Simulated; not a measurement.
**Collinear magnetic orders of hypothetical SrFeTe3**

Does hypothetical SrFeTe3 prefer parallel or opposed moments?

Main program and level: unnamed code; PBE with U = 4.5 eV on Fe d; plane-wave spin-polarised DFT, collinear, default PAW files, relaxation of atoms and cell.

In doubt: warnings of the run leave room for a lower electronic state (step 3), so energies may not be the lowest and differences between runs may mislead.

### 1. Starting point

Symmetry: Pm-3m, No. 221, cubic system. The conventional cell has a = 4.312 Å, b = 4.312 Å, c = 4.312 Å, α = 90.00°, β = 90.00°, γ = 90.00°. Nearest to Sr lie 12 Te at 3.05 Å. Nearest to Fe lie 6 Te at 2.16 Å. Nearest to Te lie 2 Fe at 2.16 Å and 8 Te at 3.05 Å and 4 Sr at 3.05 Å. invented: SrFeO3 (Pm-3m) with Te for O. Farther neighbours and most contacts between anions are not listed.

### 2. Coarse relaxation

Lattice and positions are set free, within the symmetry that the program keeps.

input.yaml

```yaml
crystal:
  lattice:
    - [4.311788, 0.0, 0.0]
    - [0.0, 4.311788, 0.0]
    - [0.0, 0.0, 4.311788]
  atoms:
    - { symbol: Sr, position: [0.0, 0.0, 0.0] }
    - { symbol: Fe, position: [0.5, 0.5, 0.5], spin: 4.0 }
    - { symbol: Te, position: [0.0, 0.5, 0.5] }
    - { symbol: Te, position: [0.5, 0.0, 0.5] }
    - { symbol: Te, position: [0.5, 0.5, 0.0] }
magnetization:
  spin_polarized: true
kpoints:
  mp_grid: { grid: [4, 4, 4] }
hamiltonian:
  xc: pbe
  hubbard: { sites: [{ species: Fe, l: d, u_eff: 4.5 }] }
scf:
  occupations: { method: fermi_dirac, width: 0.1 }
  lower_state_search: "off"
relax:
  adjacent_minimum: "off"
  f_tol: 0.05
  max_steps: 40
  cell: { stress_tol: 0.5 }
```

On the command line:

```
dft run input.yaml --threads 2 --pin off --max-ram 5120MiB --backend cpu --events-out ev --progress --plain --runs-dir out
```

Numbers of over 12 decimals in the logs are rounded to 6 here.

Log:

```text
Sr: projections on atomic orbitals take those of the free atom [Ar 3d10] 4s2 4p6 5s2, of charge +0.00 (hamiltonian.pseudopotentials.projection_atoms); the dataset's partial waves leave at most 2.8e-6 of an orbital's norm unspanned inside its sphere
Fe: projections on atomic orbitals take those of the free atom [Ne] 3s2 3p6 3d6 4s2, of charge +0.00 (hamiltonian.pseudopotentials.projection_atoms); the dataset's partial waves leave at most 1.1e-6 of an orbital's norm unspanned inside its sphere
Te: projections on atomic orbitals take those of the free atom [Kr] 4d10 5s2 5p4, of charge +0.00 (hamiltonian.pseudopotentials.projection_atoms); the dataset's partial waves leave at most 7.8e-6 of an orbital's norm unspanned inside its sphere
Engine: dft, aarch64-unknown-linux-gnu
Pseudopotentials: kind: paw
Pseudopotential: Sr, paw, valence charge 10, recommended cutoff 420 eV (normal), Sr.paw
Pseudopotential: Fe, paw, valence charge 16, recommended cutoff 420 eV (normal), Fe.paw
Pseudopotential: Te, paw, valence charge 16, recommended cutoff 420 eV (normal), Te.paw
Functional definition: PBE
  parameter kappa = 0.804
  parameter beta = 0.066725
  exchange = pbe_x(kappa = kappa, mu = beta*pi^2/3)
  correlation = pbe_c(beta = beta)
Crystal: 5 atoms, lattice volume = 80.163 Å³
Basis set: ecut = 420 eV, 1551 PW (Γ), exchange–correlation on 60×60×60 points (8 copies of the dense FFT grid, shifted against one another)
Bands: 47, of which v1, the nominal top of the filled ones, is band 37 counted from 1 (36 counted from 0)
Symmetry: 48 space group operations
Space group: Pm-3m (ITA 221), of the structure as read, at distance tolerance 4.3e-5 Å
Magnetic group: BNS 221.92 (UNI 1594), of the structure as read, at distance tolerance 4.3e-5 Å
k-points: 10 of 64
Non-local potential: Sr, projectors of the file, l = 0: 3, l = 1: 2, l = 2: 2
Non-local potential: Fe, projectors of the file, l = 0: 3, l = 1: 2, l = 2: 3, l = 3: 1
Non-local potential: Te, projectors of the file, l = 0: 2, l = 1: 2, l = 2: 2, l = 3: 2
PAW form: soft (Blöchl's): semilocal exchange-correlation on the pseudo side does not see the compensation charge
PAW one-centre angular grid: Sr, 110 points (default); XC on 64 Gauss nodes
PAW one-centre angular grid: Fe, 590 points (default); XC on 64 Gauss nodes
PAW one-centre angular grid: Te, 590 points (default); XC on 64 Gauss nodes
Initial density: superposition of atomic densities (chi_scale 0.1, normalization cell, long waves kept (reshape's long-wave potential 0.00 eV rms))
Starting moments: Σ|m| = 4 μB on 1 of 5 sites
Initial wavefunctions: pseudopotential atomic-orbital guess
Functional: x = pbe(κ = 0.804, μ = 0.219515), c = pbe(β = 0.066725)
SCF iter   1: F=—  HF=-28948.745370 eV  |F-HF|=—  |Δ(HF+E_count)|=         —  Δρ=8.63e-2 (↑5.45e-2 ↓8.63e-2)  dr2=3.31e0  dr2_m=3.34e0  M=2.076 μB ∫|m|=2.514 μB  β_m=0.30  ethr=3.10e-3  ⟨swp⟩=9.3  Hψ=4441  notcnv=0  defer=2
preconditioner: auto → Kerker (q_TF=auto, 2.692 Å⁻¹)  [metal: Δε(μ)=0.028 eV  Ē_g=12.747 eV  σ=0.100 eV  W_gap=0.07  n_scr=26 (ndim 8)  ℏωp=24.2 eV  f_vac=0.000  D(μ)=4.42/eV (n_scr^D=32)]
spin=Collinear: Kerker preconditioning applied to the charge; magnetization (m = ρ↑ − ρ↓) channel mixes plain (no charge-response kernel on spin).
SCF iter   2: F=—  HF=-28949.015476 eV  |F-HF|=—  |Δ(HF+E_count)|=   2.70e-1  Δρ=7.00e-2 (↑7.00e-2 ↓6.32e-2)  dr2=1.24e0  dr2_m=3.07e0  M=2.287 μB ∫|m|=2.725 μB  β_m=0.30  ethr=3.10e-3  ⟨swp⟩=2.0  Hψ=1388  notcnv=0  defer=31
Mixer restart at iter 2: flushing history
spin-set hold released at iteration 2 (the charge has settled, or the pull on large starting moments outlasts its swing): the magnetisation degrees of freedom join the quasi-Newton model from the next iteration; the mixer history was flushed
[...]
relax step   4: F+E_penalty+E_count = -28961.68880830 eV  Δ(F+E_penalty+E_count) = -1.703e0 eV  max|allowed force component| = 1.683e-29 eV/Å  Δτ_max = 0.0000 Å  P = +10.115 GPa  Ω = 120.729 Å³  energy of the carried Pulay correction = -1.816e-2 eV  (12 SCF iters, dr2 threshold 5.00e-7 eV, accepted)
[...]
relax step   6: F+E_penalty+E_count = -28962.02517653 eV  Δ(F+E_penalty+E_count) = -2.165e-3 eV  max|allowed force component| = 1.029e-28 eV/Å  Δτ_max = 0.0000 Å  P = -0.008 GPa  Ω = 131.835 Å³  energy of the carried Pulay correction = -2.195e-2 eV  (10 SCF iters, dr2 threshold 5.00e-7 eV, accepted)
[...]
relax step   8: F+E_penalty+E_count = -28962.72863978 eV  Δ(F+E_penalty+E_count) = -1.907e-1 eV  max|allowed force component| = 2.388e-29 eV/Å  Δτ_max = 0.0000 Å  P = +2.761 GPa  Ω = 139.028 Å³  energy of the carried Pulay correction = -1.616e-3 eV  (11 SCF iters, dr2 threshold 5.00e-7 eV, accepted)
[...]
relax step  10: F+E_penalty+E_count = -28962.79503761 eV  Δ(F+E_penalty+E_count) = -2.611e-3 eV  max|allowed force component| = 4.349e-29 eV/Å  Δτ_max = 0.0000 Å  P = +0.391 GPa  Ω = 145.912 Å³  stress off target by 3.91e-1 GPa  SCF on the basis re-selected at this cell (its energy is not comparable with the rows above)  (8 SCF iters)
basis re-selected at this cell: Δ(F+E_penalty+E_count) = -2.611e-3 eV, ΔP = -0.025 GPa vs the last step (what re-selecting the basis moved, of the pressure what is left beyond the Pulay correction that the steps carried, after the strain that the cell walked since its last selection, with what the two solves' SCF thresholds leave and, on support functions, any second-order correction that the steps lacked; it is no m [...]
SCF converged after 8 iterations
Magnetization: 0.0000 μB (37.0000 up, 37.0000 down)
Absolute magnetization: 0.0000 μB (∫|ρ↑−ρ↓|, with the PAW one-centre terms)
Spin contamination: 0.0000 ħ² per cell (⟨S²⟩ above its minimum at these occupations)
Per-site moments (μB) at R_I (Å): [(4.834353092689969e-8, 1.535580), (-1.1670325371074743e-6, 1.085819), (7.508456105389945e-7, 1.085819), (7.508456102977134e-7, 1.085819), (7.508456105703108e-7, 1.085819)]
Free energy (F): -28962.795038 eV
Harris-Foulkes:  -28962.795038 eV  (|F-HF|=1.83e-9)
Internal energy: -28962.605594 eV  (E = F + TS)
E sigma→0 (E₀):  -28962.700316 eV
Entropy (-TS):   -0.189444 eV (-37.889 meV/atom)
Fermi energy:    9.303441 eV
--- Per-component energies (eV) ---
  E_band       = -1176.076763
  E_kinetic    = 1137.861977
  E_local      = -8275.345686  (includes V_loc(G=0)·N_el)
  E_nonlocal   = -503.756161
  E_hartree    = 4293.426024
  E_xc         = -662.499795
  E_vxc        = -624.222981  (∫ρ·V_xc dr)
  E_hubbard    = 2.182700  (on-site DFT+U / exact-exchange correction)
  E_vhub       = -11.354317  (the Hubbard potential's part of the band-sum identity)
  E_paw        = -18052.116114  (= ΣΔE_a)
  E_vpaw       = -1486.116371  (= ΣTr[D̂ρ^β])
  E_aug_tail   = 0.000432  (compensation charges beyond the density's cutoff)
  E_ewald      = -6902.358971
  E_smearing   = -0.189444  (= −TS)
  E_closure    = 0.000000  (closes the sum)
  Σ components = -28962.795038   (vs F -28962.795038, Δ=0.00e0)
--- Forces (eV/Å), atoms counted from 1 ---
  atom   1  Sr    -0.00000000     0.00000000    -0.00000000
  atom   2  Fe    -0.00000000    -0.00000000     0.00000000
  atom   3  Te     0.00000000     0.00000000    -0.00000000
  atom   4  Te    -0.00000000    -0.00000000     0.00000000
  atom   5  Te    -0.00000000    -0.00000000     0.00000000
  max |Σ_I F_I| component: 7.70e-29 eV/Å
--- Stress (GPa, compression-positive) ---
        0.390713      -0.000000       0.000000
       -0.000000       0.390713      -0.000000
        0.000000      -0.000000       0.390713
  P = ⅓ Tr σ = 0.3907 GPa (3.907 kbar)
Occupation matrices written to <dir>
--- Relaxed structure (8 steps of the walk, 8 accepted, 2 SCFs on fresh bases) ---
  F+E_penalty+E_count = -28962.79503761 eV   max|allowed force component| = 4.349e-29 eV/Å   (the final SCF, on the basis selected at the relaxed cell)
  cell:  # Å, volume = 145.9117 Å³
    - [5.264576, 0, 0]
    - [0, 5.264576, 0]
    - [0, 0, 5.264576]
  atoms:
    - { symbol: Sr, position: [0, 0, 0] }
    - { symbol: Fe, position: [0.5, 0.5, 0.5] }
    - { symbol: Te, position: [0, 0.5, 0.5] }
    - { symbol: Te, position: [0.5, 0, 0.5] }
    - { symbol: Te, position: [0.5, 0.5, 0] }
```

It took 47 s on 2 threads of Arm Neoverse V1, shared host; peak memory 0.55 GiB; 91 s of CPU time.

The steps of the relaxation:

```csv
step,energy less that of the first step (eV),largest force component (eV/Å),pressure (GPa),volume (Å³)
1,0.0000,0.0000,100.25,80.16
2,-5.7970,0.0000,55.39,92.47
3,-9.2142,0.0000,28.27,105.97
4,-10.9174,0.0000,10.11,120.73
5,-11.2516,0.0000,0.82,130.86
6,-11.2538,0.0000,-0.01,131.83
7*,-11.7665,0.0000,5.95,131.83
8,-11.9573,0.0000,2.76,139.03
9,-12.0210,0.0000,0.42,145.91
10*,-12.0236,0.0000,0.39,145.91
```

Relaxation steps marked * repeat the geometry before them on a plane-wave basis chosen anew for their cell, so energy and pressure can jump there.

The run keeps the 48 symmetry operations that it works with, so distortions that break them were not tested.

```csv
cell as run,before,after,change
a (Å),4.312,5.265,+22.1 %
b (Å),4.312,5.265,+22.1 %
c (Å),4.312,5.265,+22.1 %
volume (Å³/atom),16.03,29.18,+82.0 %
```

The relaxation ends with a pressure of 0.39 GPa.

### 3. Relaxation

This relaxation starts from the cell in which the run before ended, with a plane-wave basis chosen for that cell.

input.yaml, the sections that differ from step 2:

```yaml
crystal:
  lattice:
    - [5.26457585, 0.0, 0.0]
    - [0.0, 5.26457585, 0.0]
    - [0.0, 0.0, 5.26457585]
  atoms:
    - { symbol: Sr, position: [0.0, 0.0, 0.0] }
    - { symbol: Fe, position: [0.5, 0.5, 0.5], spin: 4.0 }
    - { symbol: Te, position: [0.0, 0.5, 0.5] }
    - { symbol: Te, position: [0.5, 0.0, 0.5] }
    - { symbol: Te, position: [0.5, 0.5, 0.0] }
relax:
  adjacent_minimum: "off"
  f_tol: 0.01
  max_steps: 60
  cell: {}
# magnetization, kpoints, hamiltonian, scf: as in step 2
```

Log:

```text
[...]
Crystal: 5 atoms, lattice volume = 145.912 Å³
Basis set: ecut = 420 eV, 2897 PW (Γ), exchange–correlation on 72×72×72 points (8 copies of the dense FFT grid, shifted against one another)
Bands: 47, of which v1, the nominal top of the filled ones, is band 37 counted from 1 (36 counted from 0)
Symmetry: 48 space group operations
[...]
k-points: 10 of 64
[...]
Starting moments: Σ|m| = 4 μB on 1 of 5 sites
[...]
SCF iter   1: F=—  HF=-28964.801014 eV  |F-HF|=—  |Δ(HF+E_count)|=         —  Δρ=5.00e-2 (↑2.06e-2 ↓5.00e-2)  dr2=9.32e0  dr2_m=3.33e-1  M=4.345 μB ∫|m|=4.633 μB  β_m=0.30  ethr=3.10e-3  ⟨swp⟩=9.5  Hψ=4342  notcnv=0
[...]
SCF iter 101: F=—  HF=-28963.594132 eV  |F-HF|=—  |Δ(HF+E_count)|=   1.87e-2  Δρ=5.02e-3 (↑3.66e-4 ↓5.02e-3)  dr2=3.60e-2  dr2_m=8.48e-3  M=3.511 μB ∫|m|=3.850 μB  ethr=6.46e-8  ⟨swp⟩=1.4  Hψ=3671  notcnv=0
[...]
iteration 101: the SCF's residuals had fallen too slowly under its mixing. It goes on by minimising its free energy, and can end on another state than longer mixing would; under `scf.algorithm: density_mixing` no SCF does so, but by `scf.convergence.dm_fallback`
SCF iter 102: F=—  HF=-28964.452950 eV  |F-HF|=—  |Δ(HF+E_count)|=   8.59e-1  Δρ=8.12e-3 (↑8.12e-3 ↓1.42e-3)  dr2=5.22e-2  dr2_m=2.24e-2  M=3.074 μB ∫|m|=3.367 μB  ethr=6.46e-8  ⟨swp⟩=1.4  Hψ=6134  notcnv=0
[...]
SCF iter 107: F=-28964.445608 eV  HF=-28964.445608 eV  |F-HF|=6.32e-9  |Δ(HF+E_count)|=  2.55e-11  Δρ=2.32e-6 (↑2.32e-6 ↓1.25e-6)  dr2=9.72e-9  dr2_m=2.07e-9  M=3.078 μB ∫|m|=3.297 μB  ethr=1.31e-11  ⟨swp⟩=2.2  Hψ=3557  notcnv=0
SCF 1 converged in 107 iterations: F = -28964.445608 eV  dr2 = 9.72e-9
[...]
relax step   1: F+E_penalty+E_count = -28964.44560814 eV  Δ(F+E_penalty+E_count) = +0.000e0 eV  max|allowed force component| = 1.161e-28 eV/Å  Δτ_max = 0.0000 Å  P = +4.401 GPa  Ω = 145.912 Å³  (107 SCF iters, dr2 threshold 1.00e-7 eV, accepted)
[...]
relax step   2: F+E_penalty+E_count = -28964.61708667 eV  Δ(F+E_penalty+E_count) = -1.715e-1 eV  max|allowed force component| = 9.572e-30 eV/Å  Δτ_max = 0.0000 Å  P = -0.461 GPa  Ω = 161.833 Å³  energy of the carried Pulay correction = -2.574e-3 eV  (8 SCF iters, dr2 threshold 5.00e-7 eV, accepted)
[...]
relax step   4: F+E_penalty+E_count = -28964.62020740 eV  Δ(F+E_penalty+E_count) = -1.046e-4 eV  max|allowed force component| = 1.161e-28 eV/Å  Δτ_max = 0.0000 Å  P = +0.002 GPa  Ω = 159.889 Å³  energy of the carried Pulay correction = -2.274e-3 eV  (7 SCF iters, dr2 threshold 1.18e-8 eV, accepted)
[...]
relax step   5: F+E_penalty+E_count = -28964.62251265 eV  Δ(F+E_penalty+E_count) = -2.305e-3 eV  max|allowed force component| = 9.485e-29 eV/Å  Δτ_max = 0.0000 Å  P = +0.006 GPa  Ω = 159.889 Å³  stress off target by 5.67e-3 GPa  SCF on the basis re-selected at this cell (its energy is not comparable with the rows above)  (10 SCF iters)
[...]
SCF converged after 10 iterations
Magnetization: 3.1052 μB (38.5526 up, 35.4474 down)
Absolute magnetization: 3.3688 μB (∫|ρ↑−ρ↓|, with the PAW one-centre terms)
[...]
Per-site moments (μB) at R_I (Å): [(0.00979709, 1.583126), (3.063295, 1.119439), (-0.026549, 1.119439), (-0.026549, 1.119439), (-0.026549, 1.119439)]
Free energy (F): -28964.622513 eV
[...]
Internal energy: -28964.533822 eV  (E = F + TS)
E sigma→0 (E₀):  -28964.578167 eV
Entropy (-TS):   -0.088691 eV (-17.738 meV/atom)
Fermi energy:    8.429177 eV
[...]
--- Stress (GPa, compression-positive) ---
        0.005665      -0.000000       0.000000
       -0.000000       0.005665      -0.000000
        0.000000      -0.000000       0.005665
  P = ⅓ Tr σ = 0.0057 GPa (0.057 kbar)
Occupation matrices written to <dir>
--- Relaxed structure (4 steps of the walk, 4 accepted, 1 SCFs on fresh bases) ---
[...]
cell:  # Å, volume = 159.8894 Å³
    - [5.427584, 0, 0]
    - [0, 5.427584, 0.0]
    - [0, 0.0, 5.427584]
  atoms:
    - { symbol: Sr, position: [0, 0, 0] }
    - { symbol: Fe, position: [0.5, 0.5, 0.500000] }
    - { symbol: Te, position: [0, 0.5, 0.500000] }
    - { symbol: Te, position: [0.5, 0, 0.500000] }
    - { symbol: Te, position: [0.5, 0.5, 0] }
```

The job ended after 86 s (2 threads; peak memory 0.72 GiB; 2.8 min of CPU time).

Relaxation path:

```csv
step,energy less that of the first step (eV),largest force component (eV/Å),pressure (GPa),volume (Å³)
1,0.0000,0.0000,4.40,145.91
2,-0.1715,0.0000,-0.46,161.83
3,-0.1745,0.0000,-0.07,160.18
4,-0.1746,0.0000,0.00,159.89
5*,-0.1769,0.0000,0.01,159.89
```

Relaxation steps marked * repeat the geometry before them on a plane-wave basis chosen anew for their cell, so energy and pressure can jump there.

The run keeps the 48 symmetry operations that it works with, so distortions that break them were not tested.

```csv
"conventional cell, symmetrised",before,after,change
a (Å),5.265,5.428,+3.1 %
b (Å),5.265,5.428,+3.1 %
c (Å),5.265,5.428,+3.1 %
volume (Å³/atom),29.18,31.98,+9.6 %
```

The relaxed structure:

```cif
data_structure
_symmetry_space_group_name_H-M 'P 1'
_symmetry_Int_Tables_number 1
_cell_length_a 5.4276
_cell_length_b 5.4276
_cell_length_c 5.4276
_cell_angle_alpha 90.000
_cell_angle_beta 90.000
_cell_angle_gamma 90.000
_cell_volume 159.89
loop_
_atom_site_label
_atom_site_type_symbol
_atom_site_fract_x
_atom_site_fract_y
_atom_site_fract_z
_atom_site_occupancy
Sr1 Sr 0.00000 0.00000 0.00000 1
Fe2 Fe 0.50000 0.50000 0.50000 1
Te3 Te 0.00000 0.50000 0.50000 1
Te4 Te 0.50000 0.00000 0.50000 1
Te5 Te 0.50000 0.50000 0.00000 1
```

The relaxation ends with a pressure of 0.01 GPa.

### 4. Start 1: ferro +

A self-consistent run from these starting moments shows which magnetic state they lead to.

All moments start parallel, the simplest order.

input.yaml, the sections that differ from step 3:

```yaml
crystal:
  lattice:
    - [5.42758397, 0.0, 0.0]
    - [0.0, 5.42758397, 0.0]
    - [0.0, 0.0, 5.42758397]
  atoms:
    - { symbol: Sr, position: [0.0, 0.0, 0.0] }
    - { symbol: Fe, position: [0.5, 0.5, 0.5], spin: 4.0 }
    - { symbol: Te, position: [0.0, 0.5, 0.5] }
    - { symbol: Te, position: [0.5, 0.0, 0.5] }
    - { symbol: Te, position: [0.5, 0.5, 0.0] }
scf:
  occupations: { method: fermi_dirac, width: 0.1 }
checkpoint:
  write: ground.run
  compress: false
  write_wavefunctions: false
  write_every: 100000
# magnetization, kpoints, hamiltonian: as in step 3
# relax: removed
```

Log:

```text
[...]
Crystal: 5 atoms, lattice volume = 159.889 Å³
Basis set: ecut = 420 eV, 3119 PW (Γ)
Bands: 47, of which v1, the nominal top of the filled ones, is band 37 counted from 1 (36 counted from 0)
Symmetry: 48 space group operations
[...]
k-points: 10 of 64
[...]
Starting moments: Σ|m| = 4 μB on 1 of 5 sites
[...]
SCF iter   1: F=—  HF=-28964.860643 eV  |F-HF|=—  |Δ(HF+E_count)|=         —  Δρ=4.89e-2 (↑2.02e-2 ↓4.89e-2)  dr2=9.80e0  dr2_m=3.93e-1  M=4.380 μB ∫|m|=4.680 μB  β_m=1.00  ethr=3.10e-3  ⟨swp⟩=9.3  Hψ=4311  notcnv=0
[...]
SCF iter  14: F=—  HF=-28964.562626 eV  |F-HF|=—  |Δ(HF+E_count)|=   3.59e-2  Δρ=9.85e-3 (↑5.78e-3 ↓9.85e-3)  dr2=3.29e-2  dr2_m=8.93e-2  M=3.162 μB ∫|m|=3.509 μB  β_m=0.30  ethr=2.93e-5  ⟨swp⟩=2.0  Hψ=1106  notcnv=0  defer=27
[...]
spin-set hold released at iteration 14 (site moments contracting): the magnetisation degrees of freedom join the quasi-Newton model from the next iteration; the mixer history was flushed
SCF iter  15: F=—  HF=-28964.583283 eV  |F-HF|=—  |Δ(HF+E_count)|=   2.07e-2  Δρ=7.02e-3 (↑5.54e-3 ↓7.02e-3)  dr2=8.16e-3  dr2_m=5.74e-2  M=3.143 μB ∫|m|=3.496 μB  β_m=0.65  ethr=2.93e-5  ⟨swp⟩=2.0  Hψ=1303  notcnv=0  defer=28
[...]
SCF iter  22: F=-28964.622521 eV  HF=-28964.622521 eV  |F-HF|=3.87e-8  |Δ(HF+E_count)|=   7.96e-8  Δρ=1.63e-6 (↑1.63e-6 ↓1.40e-6)  dr2=4.74e-8  dr2_m=9.02e-11  M=3.105 μB ∫|m|=3.367 μB  ethr=1.35e-10  ⟨swp⟩=1.9  Hψ=2199  notcnv=0
SCF 1 converged in 22 iterations: F = -28964.622521 eV  dr2 = 4.74e-8
[...]
Symmetry: 8 space group operations
k-points: 18 of 64
[...]
SCF iter   4: F=-28964.622521 eV  HF=-28964.622521 eV  |F-HF|=2.80e-10  |Δ(HF+E_count)|=   4.12e-7  Δρ=1.67e-7 (↑1.67e-7 ↓1.57e-7)  dr2=2.75e-10  dr2_m=8.51e-12  M=3.105 μB ∫|m|=3.367 μB  ethr=1.35e-10  ⟨swp⟩=1.1  Hψ=3534  notcnv=0
SCF 2 converged in 4 iterations: F = -28964.622521 eV  dr2 = 2.75e-10
an SCF along what the orbitals of the run's state read of its open shells (or to have them read: on a GPU, or by another smearing), with 40 of the crystal's symmetry operations given up (18 k-points in place of 10), reached no lower state that the run goes on to. This is no proof of a minimum
SCF converged after 22 iterations
Magnetization: 3.1053 μB (38.5526 up, 35.4474 down)
Absolute magnetization: 3.3688 μB (∫|ρ↑−ρ↓|, with the PAW one-centre terms)
[...]
Per-site moments (μB) at R_I (Å): [(0.00979625, 1.583126), (3.063299, 1.119439), (-0.026546, 1.119439), (-0.026546, 1.119439), (-0.026546, 1.119439)]
Free energy (F): -28964.622521 eV
[...]
Internal energy: -28964.533824 eV  (E = F + TS)
E sigma→0 (E₀):  -28964.578172 eV
Entropy (-TS):   -0.088696 eV (-17.739 meV/atom)
Fermi energy:    8.429120 eV
[...]
Occupation matrices written to <dir>
```

It took 37 s on 2 threads; peak memory 0.97 GiB; 74 s of CPU time.

Reading the cycles: dr2 is the Hartree energy of the density residual (eV), the measure of convergence; HF is the Harris–Foulkes estimate of the energy, which meets the free energy F at convergence.

Site moment by atom:

```csv
atom,site moment (μB)
Sr1,0.01
Fe2,3.06
Te3,-0.03
Te4,-0.03
Te5,-0.03
```

The run ends ferromagnetic, with moments up to 3.06 μB.

(Part 1 of 2 ends here.)

[Logs and program files are shortened in this print: banners, set-up blocks, solver, clock and traceback lines can be left out without a mark of their own.]

[Logs are printed without paths, hosts, clocks, repeated set-up lines and the standing remarks that a program may print on its own settings, such as how far it seeks lower states.]

[Hosts, paths, dates, database ids (printed as entryN), source tags and the programs' standing remarks are cut or masked in the printed files.]

[Where a cell is said to come from a database of computed structures, the database is the Materials Project.]
